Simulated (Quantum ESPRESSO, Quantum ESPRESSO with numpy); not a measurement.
# Strain and the band edges of LaN, part 2 of 2

Wanted: volume and shear deformation potentials of LaN, with elastic constants from the same runs. The cell was relaxed beforehand at this level; its volume lies 9.6 % under that of the starting entry.

Quantum ESPRESSO 7.5; DFT LDA, scalar-relativistic, plane waves, GBRV ultrasoft pseudopotentials.

So far. Step 2 (Ground state): At this level the gap is 1.18 eV on the k-mesh of the self-consistent run, which can miss the band edges. Step 3 (Effective masses): The refined gap is 1.165 eV, 11 meV under the value on the ground-state mesh, which misses an extremum. Spin–orbit coupling is left out, and with these heavy atoms it can move the edges and change the masses.

### 9. Strained cell: along x, +1 %

bands.in reads:

```
&control
  verbosity = 'high'
   calculation = 'bands'
   prefix = 'x'
   outdir = './tmp'
   pseudo_dir = './pseudo'
/
&system
  nbnd = 23
   ibrav = 0
   nat = 4
   ntyp = 2
   ecutwfc = 45.0
   ecutrho = 270.0
   occupations = 'fixed'
/
&electrons
  diago_full_acc = .true.
  diago_thr_init = 1.0d-9
   conv_thr = 1.0d-10
   mixing_beta = 0.7
   electron_maxstep = 100
/
ATOMIC_SPECIES
 La    138.9055  La.upf
 N      14.0070  N.upf
CELL_PARAMETERS angstrom
     4.402877994    0.000000000    0.000000000
     0.000000000    4.359285143    0.000000000
     0.000000000    0.000000000    3.550002378
ATOMIC_POSITIONS crystal
 La     0.500000000   0.000000000   0.282721052
 La     0.000000000   0.500000000   0.717278948
 N      0.500000000   0.500000000  -0.007055271
 N      0.000000000   0.000000000   0.007055271
K_POINTS crystal
 5
   0.000000000  0.000000000  0.000000000 1
  -0.345297827 -0.345297827  0.000000000 1
  -0.345297827  0.345297827  0.000000000 1
  -0.193215175 -0.193215175  0.000000000 1
  -0.193215175  0.193215175  0.000000000 1
```

Launch:

```
> OMP_NUM_THREADS=1 mpirun -n 4 pw.x -nk 4 -in bands.in > bands.out
```

The log of the run:

```text
[banner, memory and clock lines left out]
Program PWSCF v.7.5

     Atomic positions and unit cell read from directory:
     ./tmp/x.save/

     Message from routine setup:
     using ibrav=0 with symmetry is DISCOURAGED, use correct ibrav instead

     G-vector sticks info

     bravais-lattice index     =            0
     lattice parameter (alat)  =       8.3202  a.u.
     unit-cell volume          =     459.8087 (a.u.)^3
     number of atoms/cell      =            4
     number of atomic types    =            2
     number of electrons       =        32.00
[...]
k =-0.3453 0.3488 0.0000 (  2345 PWs)   bands (ev):

[...]
14.8578  15.4058  16.2489  16.2880  16.4955  16.8692  16.9554

          k =-0.1932-0.1951 0.0000 (  2338 PWs)   bands (ev):

[...]
15.0901  15.4611  15.6947  16.1351  16.2941  16.6814  16.9560

     [... levels at further points cut ...]
          k =-0.1932 0.1951 0.0000 (  2338 PWs)   bands (ev):

   -18.2348 -17.8594  -3.2965  -2.6178  -2.1955  -1.6967  -1.0835  -1.0583
     1.8545   2.6859  10.5474  11.4584  11.5810  11.6692  11.6883  13.1502
    15.0901  15.4611  15.6947  16.1351  16.2941  16.6814  16.9560

     XML data file, pseudopotentials, collected wavefunctions
```

It took 3.4 s on 4 MPI ranks of Intel Xeon Platinum 8488C (Sapphire Rapids), shared host; peak memory 0.19 GiB.

From the highest filled level of the list; bands 1 to 16 are filled. Levels at the listed points:

```tsv
k1	k2	k3	band 14 (eV)	band 15 (eV)	band 16 (eV)	band 17 (eV)	band 18 (eV)	band 19 (eV)
0	0	0	-1.135	-0.3043	-0.236	1.175	2.207	2.554
-0.3453	-0.3453	0	-1.647	-1.5	-0.3293	1.708	2.256	3.099
-0.3453	0.3453	0	-1.647	-1.5	-0.3293	1.708	2.256	3.099
-0.1932	-0.1932	0	-1.481	-1.462	0	1.94	2.311	2.545
-0.1932	0.1932	0	-1.481	-1.462	0	1.94	2.311	2.545
```

### 10. Ground state of the strained cell: along x, -1 %

The same strain reversed: the difference of the two runs gives the linear term.

The cell differs from the one that the last finished run ended in (a 4.403 → 4.316 Å).

relax.in reads:

```
&control
   calculation = 'relax'
   prefix = 'x'
   outdir = './tmp'
   pseudo_dir = './pseudo'
   tprnfor = .true.
   tstress = .true.
   forc_conv_thr = 1.5d-04
   etot_conv_thr = 1.0d-06
   nstep = 40
/
&system
   ibrav = 0
   nat = 4
   ntyp = 2
   ecutwfc = 45.0
   ecutrho = 270.0
   occupations = 'fixed'
   nbnd = 18
/
&electrons
   conv_thr = 1.0d-10
   mixing_beta = 0.7
   electron_maxstep = 100
/
&ions
/
ATOMIC_SPECIES
 La    138.9055  La.upf
 N      14.0070  N.upf
CELL_PARAMETERS angstrom
     4.315692292    0.000000000    0.000000000
     0.000000000    4.359285143    0.000000000
     0.000000000    0.000000000    3.550002378
ATOMIC_POSITIONS crystal
 La     0.500000000   0.000000000   0.284665399
 La     0.000000000   0.500000000   0.715334601
 N      0.500000000   0.500000000   0.000000000
 N      0.000000000   0.000000000   0.000000000
K_POINTS automatic
 4 4 6 0 0 0
```

Launch:

```
> OMP_NUM_THREADS=1 mpirun -n 4 pw.x -nk 4 -in relax.in > relax.out
```

The log of the run:

```text
[banner, memory and clock lines left out]
Program PWSCF v.7.5

     Message from routine setup:
     using ibrav=0 with symmetry is DISCOURAGED, use correct ibrav instead

     G-vector sticks info

     bravais-lattice index     =            0
     lattice parameter (alat)  =       8.1555  a.u.
     unit-cell volume          =     450.7036 (a.u.)^3
     number of atoms/cell      =            4
     number of atomic types    =            2
     number of electrons       =        32.00
[...]
bfgs converged in  10 scf cycles and   9 bfgs steps
     (criteria: energy <  1.0E-06 Ry, force <  1.5E-04 Ry/Bohr)

     End of BFGS Geometry Optimization

     Final energy             =    -245.1155409896 Ry

     File ./tmp/x.bfgs deleted, as requested
Begin final coordinates

ATOMIC_POSITIONS (crystal)
[...]
N                0.5000000000        0.5000000000        0.0070195428
N                0.0000000000        0.0000000000       -0.0070195428
End final coordinates

     XML data file, charge density, pseudopotentials, collected wavefunctions
[key lines of the parts left out:]
!    total energy              =    -245.11554099 Ry
convergence has been achieved in   9 iterations
```

The job ended after 84 s (4 MPI ranks; peak memory 0.19 GiB; 5.6 min of CPU time).

Relaxation path:

```tsv
step	energy less that of the first step (eV)	largest force (eV/Å)
1	0.0000	0.1047
2	-0.0007	0.0777
3	-0.0013	0.0692
4	-0.0019	0.0568
5	-0.0023	0.0387
6	-0.0024	0.0486
7	-0.0026	0.0439
8	-0.0028	0.0211
9	-0.0028	0.0041
10	-0.0028	0.0004
```

The atoms that moved most (Å):

```tsv
atom	dx	dy	dz	length
N3	0.000	0.000	0.025	0.025
N4	0.000	0.000	-0.025	0.025
La2	0.000	0.000	-0.007	0.007
La1	0.000	0.000	0.007	0.007
```

The relaxed structure:

```xyz
4
Lattice="4.3157 0.0000 0.0000 0.0000 4.3593 0.0000 0.0000 0.0000 3.5500" Properties=species:S:1:pos:R:3 pbc="T T T"
La    2.1578    0.0000    1.0177
La    0.0000    2.1796    2.5323
N     2.1578    2.1796    0.0249
N     0.0000    0.0000   -0.0249
```

The relaxation ends 0.7 meV an atom lower, with a largest force of 3.8e-4 eV/Å.

### 11. Strained cell: along x, -1 %

Edit bands.in of step 9 so:

```diff
@@ -27,3 +27,3 @@
 CELL_PARAMETERS angstrom
-     4.402877994    0.000000000    0.000000000
+     4.315692292    0.000000000    0.000000000
      0.000000000    4.359285143    0.000000000
@@ -31,6 +31,6 @@
 ATOMIC_POSITIONS crystal
- La     0.500000000   0.000000000   0.282721052
- La     0.000000000   0.500000000   0.717278948
- N      0.500000000   0.500000000  -0.007055271
- N      0.000000000   0.000000000   0.007055271
+ La     0.500000000   0.000000000   0.286689488
+ La     0.000000000   0.500000000   0.713310512
+ N      0.500000000   0.500000000   0.007019543
+ N      0.000000000   0.000000000  -0.007019543
 K_POINTS crystal
```

Launch:

```
> OMP_NUM_THREADS=1 mpirun -n 4 pw.x -nk 4 -in bands.in > bands.out
```

The log of the run:

```text
[banner, memory and clock lines left out]
Program PWSCF v.7.5

     Atomic positions and unit cell read from directory:
     ./tmp/x.save/

     Message from routine setup:
     using ibrav=0 with symmetry is DISCOURAGED, use correct ibrav instead

     G-vector sticks info

     bravais-lattice index     =            0
     lattice parameter (alat)  =       8.1555  a.u.
     unit-cell volume          =     450.7036 (a.u.)^3
     number of atoms/cell      =            4
     number of atomic types    =            2
     number of electrons       =        32.00
[...]
k =-0.3453 0.3418 0.0000 (  2290 PWs)   bands (ev):

[...]
15.2191  15.8231  16.5853  16.6482  16.8675  17.2342  17.3270

          k =-0.1932-0.1913 0.0000 (  2298 PWs)   bands (ev):

[...]
15.4008  15.8194  16.0517  16.4319  16.7207  17.0436  17.3324

     [... levels at further points cut ...]
          k =-0.1932 0.1913 0.0000 (  2298 PWs)   bands (ev):

   -17.8957 -17.4827  -3.0378  -2.3238  -1.8774  -1.3765  -0.6937  -0.6881
     2.1681   3.0783  10.7717  11.7676  11.8348  11.9186  11.9869  13.4769
    15.4008  15.8194  16.0517  16.4319  16.7207  17.0436  17.3324

     XML data file, pseudopotentials, collected wavefunctions
```

It took 3.3 s on 4 MPI ranks; peak memory 0.19 GiB.

From the highest filled level of the list; bands 1 to 16 are filled. Levels at the listed points:

```tsv
k1	k2	k3	band 14 (eV)	band 15 (eV)	band 16 (eV)	band 17 (eV)	band 18 (eV)	band 19 (eV)
0	0	0	-1.237	-0.2983	-0.2259	1.169	2.375	2.465
-0.3453	-0.3453	0	-1.695	-1.559	-0.3482	1.742	2.346	3.108
-0.3453	0.3453	0	-1.695	-1.559	-0.3482	1.742	2.346	3.108
-0.1932	-0.1932	0	-1.558	-1.49	0	1.924	2.342	2.575
-0.1932	0.1932	0	-1.558	-1.49	0	1.924	2.342	2.575
```

### 12. Ground state of the strained cell: along z, +1 %

A stretch along z gives the potentials and stresses for that axis.

The cell differs from the one that the last finished run ended in (a 4.316 → 4.359 Å, c 3.550 → 3.586 Å).

Edit relax.in of step 10 so:

```diff
@@ -31,5 +31,5 @@
 CELL_PARAMETERS angstrom
-     4.315692292    0.000000000    0.000000000
+     4.359285143    0.000000000    0.000000000
      0.000000000    4.359285143    0.000000000
-     0.000000000    0.000000000    3.550002378
+     0.000000000    0.000000000    3.585502402
 ATOMIC_POSITIONS crystal
```

Launch:

```
> OMP_NUM_THREADS=1 mpirun -n 4 pw.x -nk 4 -in relax.in > relax.out
```

The log of the run:

```text
[banner, memory and clock lines left out]
Program PWSCF v.7.5

     Message from routine setup:
     using ibrav=0 with symmetry is DISCOURAGED, use correct ibrav instead

     G-vector sticks info

     bravais-lattice index     =            0
     lattice parameter (alat)  =       8.2379  a.u.
     unit-cell volume          =     459.8087 (a.u.)^3
     number of atoms/cell      =            4
     number of atomic types    =            2
     number of electrons       =        32.00
[...]
bfgs converged in   5 scf cycles and   4 bfgs steps
     (criteria: energy <  1.0E-06 Ry, force <  1.5E-04 Ry/Bohr)

     End of BFGS Geometry Optimization

     Final energy             =    -245.1155999196 Ry

     File ./tmp/x.bfgs deleted, as requested
Begin final coordinates

ATOMIC_POSITIONS (crystal)
[...]
N                0.5000000000        0.5000000000        0.0000000000
N                0.0000000000        0.0000000000        0.0000000000
End final coordinates

     XML data file, charge density, pseudopotentials, collected wavefunctions
[key lines of the parts left out:]
!    total energy              =    -245.11559992 Ry
convergence has been achieved in   4 iterations
```

It took 35 s on 4 MPI ranks; peak memory 0.19 GiB.

The relaxation ends 0.4 meV an atom lower, with a largest force of 2.3e-4 eV/Å.

### 13. Strained cell: along z, +1 %

Edit bands.in of step 11 so:

```diff
@@ -27,10 +27,10 @@
 CELL_PARAMETERS angstrom
-     4.315692292    0.000000000    0.000000000
+     4.359285143    0.000000000    0.000000000
      0.000000000    4.359285143    0.000000000
-     0.000000000    0.000000000    3.550002378
+     0.000000000    0.000000000    3.585502402
 ATOMIC_POSITIONS crystal
- La     0.500000000   0.000000000   0.286689488
- La     0.000000000   0.500000000   0.713310512
- N      0.500000000   0.500000000   0.007019543
- N      0.000000000   0.000000000  -0.007019543
+ La     0.500000000   0.000000000   0.281541027
+ La     0.000000000   0.500000000   0.718458973
+ N      0.500000000   0.500000000   0.000000000
+ N      0.000000000   0.000000000   0.000000000
 K_POINTS crystal
```

Launch:

```
> OMP_NUM_THREADS=1 mpirun -n 4 pw.x -nk 4 -in bands.in > bands.out
```

The log of the run:

```text
[banner, memory and clock lines left out]
Program PWSCF v.7.5

     Atomic positions and unit cell read from directory:
     ./tmp/x.save/

     Message from routine setup:
     using ibrav=0 with symmetry is DISCOURAGED, use correct ibrav instead

     G-vector sticks info

     bravais-lattice index     =            0
     lattice parameter (alat)  =       8.2379  a.u.
     unit-cell volume          =     459.8087 (a.u.)^3
     number of atoms/cell      =            4
     number of atomic types    =            2
     number of electrons       =        32.00
[...]
k =-0.3453 0.3453 0.0000 (  2336 PWs)   bands (ev):

[...]
14.8890  15.4386  16.1903  16.2592  16.5215  16.9109  16.9813

          k =-0.1932-0.1932 0.0000 (  2349 PWs)   bands (ev):

[...]
15.1110  15.5610  15.6940  16.0753  16.2557  16.7086  16.9790

     [... levels at further points cut ...]
          k =-0.1932 0.1932 0.0000 (  2349 PWs)   bands (ev):

   -18.2131 -17.8310  -3.2937  -2.6359  -2.1807  -1.7274  -1.0692  -1.0660
     1.8634   2.7281  10.4935  11.4453  11.5271  11.6123  11.6573  13.1477
    15.1110  15.5610  15.6940  16.0753  16.2557  16.7086  16.9790

     XML data file, pseudopotentials, collected wavefunctions
```

Wall time 3.5 s (4 MPI ranks); peak memory 0.19 GiB; 13 s of CPU time.

From the highest filled level of the list; bands 1 to 16 are filled. Levels at the listed points:

```tsv
k1	k2	k3	band 14 (eV)	band 15 (eV)	band 16 (eV)	band 17 (eV)	band 18 (eV)	band 19 (eV)
0	0	0	-1.223	-0.2717	-0.2717	1.254	2.245	2.504
-0.3453	-0.3453	0	-1.626	-1.562	-0.3212	1.741	2.291	3.043
-0.3453	0.3453	0	-1.626	-1.562	-0.3212	1.741	2.291	3.043
-0.1932	-0.1932	0	-1.536	-1.49	0	1.963	2.413	2.546
-0.1932	0.1932	0	-1.536	-1.49	0	1.963	2.413	2.546
```

### 14. Ground state of the strained cell: along z, -1 %

The same strain reversed: the difference of the two runs gives the linear term.

The cell differs from the one that the last finished run ended in (c 3.586 → 3.515 Å).

Edit relax.in of step 12 so:

```diff
@@ -33,3 +33,3 @@
      0.000000000    4.359285143    0.000000000
-     0.000000000    0.000000000    3.585502402
+     0.000000000    0.000000000    3.514502354
 ATOMIC_POSITIONS crystal
```

Launch:

```
> OMP_NUM_THREADS=1 mpirun -n 4 pw.x -nk 4 -in relax.in > relax.out
```

The log of the run:

```text
[banner, memory and clock lines left out]
Program PWSCF v.7.5

     Message from routine setup:
     using ibrav=0 with symmetry is DISCOURAGED, use correct ibrav instead

     G-vector sticks info

     bravais-lattice index     =            0
     lattice parameter (alat)  =       8.2379  a.u.
     unit-cell volume          =     450.7036 (a.u.)^3
     number of atoms/cell      =            4
     number of atomic types    =            2
     number of electrons       =        32.00
[...]
bfgs converged in   5 scf cycles and   4 bfgs steps
     (criteria: energy <  1.0E-06 Ry, force <  1.5E-04 Ry/Bohr)

     End of BFGS Geometry Optimization

     Final energy             =    -245.1155728370 Ry

     File ./tmp/x.bfgs deleted, as requested
Begin final coordinates

ATOMIC_POSITIONS (crystal)
[...]
N                0.5000000000        0.5000000000        0.0000000000
N                0.0000000000        0.0000000000       -0.0000000000
End final coordinates

     XML data file, charge density, pseudopotentials, collected wavefunctions
[key lines of the parts left out:]
!    total energy              =    -245.11557284 Ry
convergence has been achieved in   3 iterations
```

The job ended after 32 s (4 MPI ranks; peak memory 0.19 GiB).

The relaxation ends 0.5 meV an atom lower, with a largest force of 1.2e-4 eV/Å.

### 15. Strained cell: along z, -1 %

Edit bands.in of step 13 so:

```diff
@@ -29,6 +29,6 @@
      0.000000000    4.359285143    0.000000000
-     0.000000000    0.000000000    3.585502402
+     0.000000000    0.000000000    3.514502354
 ATOMIC_POSITIONS crystal
- La     0.500000000   0.000000000   0.281541027
- La     0.000000000   0.500000000   0.718458973
+ La     0.500000000   0.000000000   0.287996095
+ La     0.000000000   0.500000000   0.712003905
  N      0.500000000   0.500000000   0.000000000
```

Launch:

```
> OMP_NUM_THREADS=1 mpirun -n 4 pw.x -nk 4 -in bands.in > bands.out
```

The log of the run:

```text
[banner, memory and clock lines left out]
Program PWSCF v.7.5

     Atomic positions and unit cell read from directory:
     ./tmp/x.save/

     Message from routine setup:
     using ibrav=0 with symmetry is DISCOURAGED, use correct ibrav instead

     G-vector sticks info

     bravais-lattice index     =            0
     lattice parameter (alat)  =       8.2379  a.u.
     unit-cell volume          =     450.7036 (a.u.)^3
     number of atoms/cell      =            4
     number of atomic types    =            2
     number of electrons       =        32.00
[...]
k =-0.3453 0.3453 0.0000 (  2286 PWs)   bands (ev):

[...]
15.1773  15.8056  16.6280  16.6521  16.8603  17.1922  17.3076

          k =-0.1932-0.1932 0.0000 (  2291 PWs)   bands (ev):

[...]
15.3813  15.7179  16.0911  16.4647  16.7512  17.0154  17.3032

     [... levels at further points cut ...]
          k =-0.1932 0.1932 0.0000 (  2291 PWs)   bands (ev):

   -17.9178 -17.5120  -3.0411  -2.3081  -1.8930  -1.3408  -0.7119  -0.6747
     2.1591   3.0364  10.8272  11.7825  11.8893  11.9739  12.0156  13.4841
    15.3813  15.7179  16.0911  16.4647  16.7512  17.0154  17.3032

     XML data file, pseudopotentials, collected wavefunctions
```

The job ended after 3.4 s (4 MPI ranks; peak memory 0.19 GiB).

From the highest filled level of the list; bands 1 to 16 are filled. Levels at the listed points:

```tsv
k1	k2	k3	band 14 (eV)	band 15 (eV)	band 16 (eV)	band 17 (eV)	band 18 (eV)	band 19 (eV)
0	0	0	-1.154	-0.2638	-0.2638	1.082	2.302	2.538
-0.3453	-0.3453	0	-1.641	-1.58	-0.3522	1.693	2.322	3.144
-0.3453	0.3453	0	-1.641	-1.58	-0.3522	1.693	2.322	3.144
-0.1932	-0.1932	0	-1.51	-1.468	0	1.897	2.234	2.607
-0.1932	0.1932	0	-1.51	-1.468	0	1.897	2.234	2.607
```

### 16. Deformation potentials

Levels of different cells share no zero. Differences between bands need none; single edges are taken against the potential at the nuclei.

This step: DFT LDA, scalar-relativistic, plane waves, GBRV ultrasoft pseudopotentials (Quantum ESPRESSO with numpy post-processing).

This step gave:

```yaml
modulus_for_uniform_scaling_voigt: 86.2 GPa
conduction_volume_potential: 4.768 eV, from the electrostatic potential at the nuclei
valence_volume_potential: 1.723 eV, from the electrostatic potential at the nuclei
longitudinal_constants: 122, 122, 95.2 GPa, along x, y and z of the run's Cartesian frame, ions relaxed
effective_acoustic_potentials: 6.44, 1.8 eV, electrons and holes, as the scattering model takes them: the volume part, with a shear part where a uniaxial potential or b and d were obtained; below cubic symmetry the r.m.s. over the strain directions that were run, each counted once
bulk_modulus: 67.2 GPa
volume_deformation_potential_of_the_gap: 3.046 eV, dE_gap/dlnV
pressure_coefficient_of_the_gap: -82.6 meV/GPa
```

Central differences at +-0.01; hydro per unit volume strain; mean over a degenerate set; potential at the nuclei: smooth potential under a Gaussian of 0.2 Å, mean over atoms; neither reference gives absolute potentials. Deformation, by row:

```tsv
strain	band	point	kx (Å⁻¹)	ky (Å⁻¹)	kz (Å⁻¹)	dE/d(strain), from the electrostatic potential at the nuclei (eV)	the same from the deepest semicore band (eV)	lowest branch less the mean (eV)	highest branch less the mean (eV)
hydro	conduction	Γ	0	0	0	4.768	-	-	-
hydro	conduction	Γ-M 0.69	-0.498	-0.498	0	1.365	-	-	-
hydro	valence	Γ-M 0.39	-0.278	-0.278	0	1.723	-	-	-
xx	conduction	Γ	0	0	0	2.828	-	-	-
xx	conduction	Γ-M 0.69	-0.498	-0.498	0	0.81	-	-	-
xx	valence	Γ-M 0.39	-0.278	-0.278	0	2.54	-	-	-
zz	conduction	Γ	0	0	0	8.657	-	-	-
zz	conduction	Γ-M 0.69	-0.498	-0.498	0	2.46	-	-	-
zz	valence	Γ-M 0.39	-0.278	-0.278	0	0.058	-	-	-
```

One per cent more volume, by uniform scaling, moves the gap of 1.17 eV by +30 meV.

### 17. Summary of results

```
modulus for uniform scaling (Voigt)     : 86.2 GPa
conduction volume potential             : 4.768 eV, from the electrostatic potential at the nuclei
valence volume potential                : 1.723 eV, from the electrostatic potential at the nuclei
longitudinal constants                  : 122, 122, 95.2 GPa, along x, y and z of the run's Cartesian frame, ions relaxed
effective acoustic potentials           : 6.44, 1.8 eV, electrons and holes, as the scattering model takes them: the volume part, with a shear part where a uniaxial potential or b and d were obtained; below cubic symmetry the r.m.s. over the strain directions that were run, each counted once
bulk modulus                            : 67.2 GPa
volume deformation potential of the gap : 3.046 eV, dE_gap/dlnV
pressure coefficient of the gap         : -82.6 meV/GPa
```

The gap changes by 3.05 eV per unit of uniform volume strain, and by -83 meV per GPa of hydrostatic pressure. Uniform shrinking of the cell narrows the gap. Pressure strains the axes unevenly, the soft one most, so the pressure coefficient follows from the strain along each axis and is not the volume potential over the bulk modulus. Differences between bands need no reference. Shifts of a single edge depend on the reference, and the one used here is not absolute. Spin–orbit coupling is left out, which can shift and split bands of the heavier elements. An elastic constant combination is negative: this structure is mechanically unstable. Below cubic symmetry pressure strains the axes unequally, so the pressure coefficient is built from the potentials along the axes and differs from −a/B.

[Launcher and loader lines and one remark on files are left out of these logs.]

[Logs are printed without paths, hosts, clocks, repeated set-up lines and the standing remarks that a program may print on its own settings, such as how far it seeks lower states.]

[Hosts, paths, dates, database ids (printed as entryN), source tags and the programs' standing remarks are cut or masked in the printed files.]
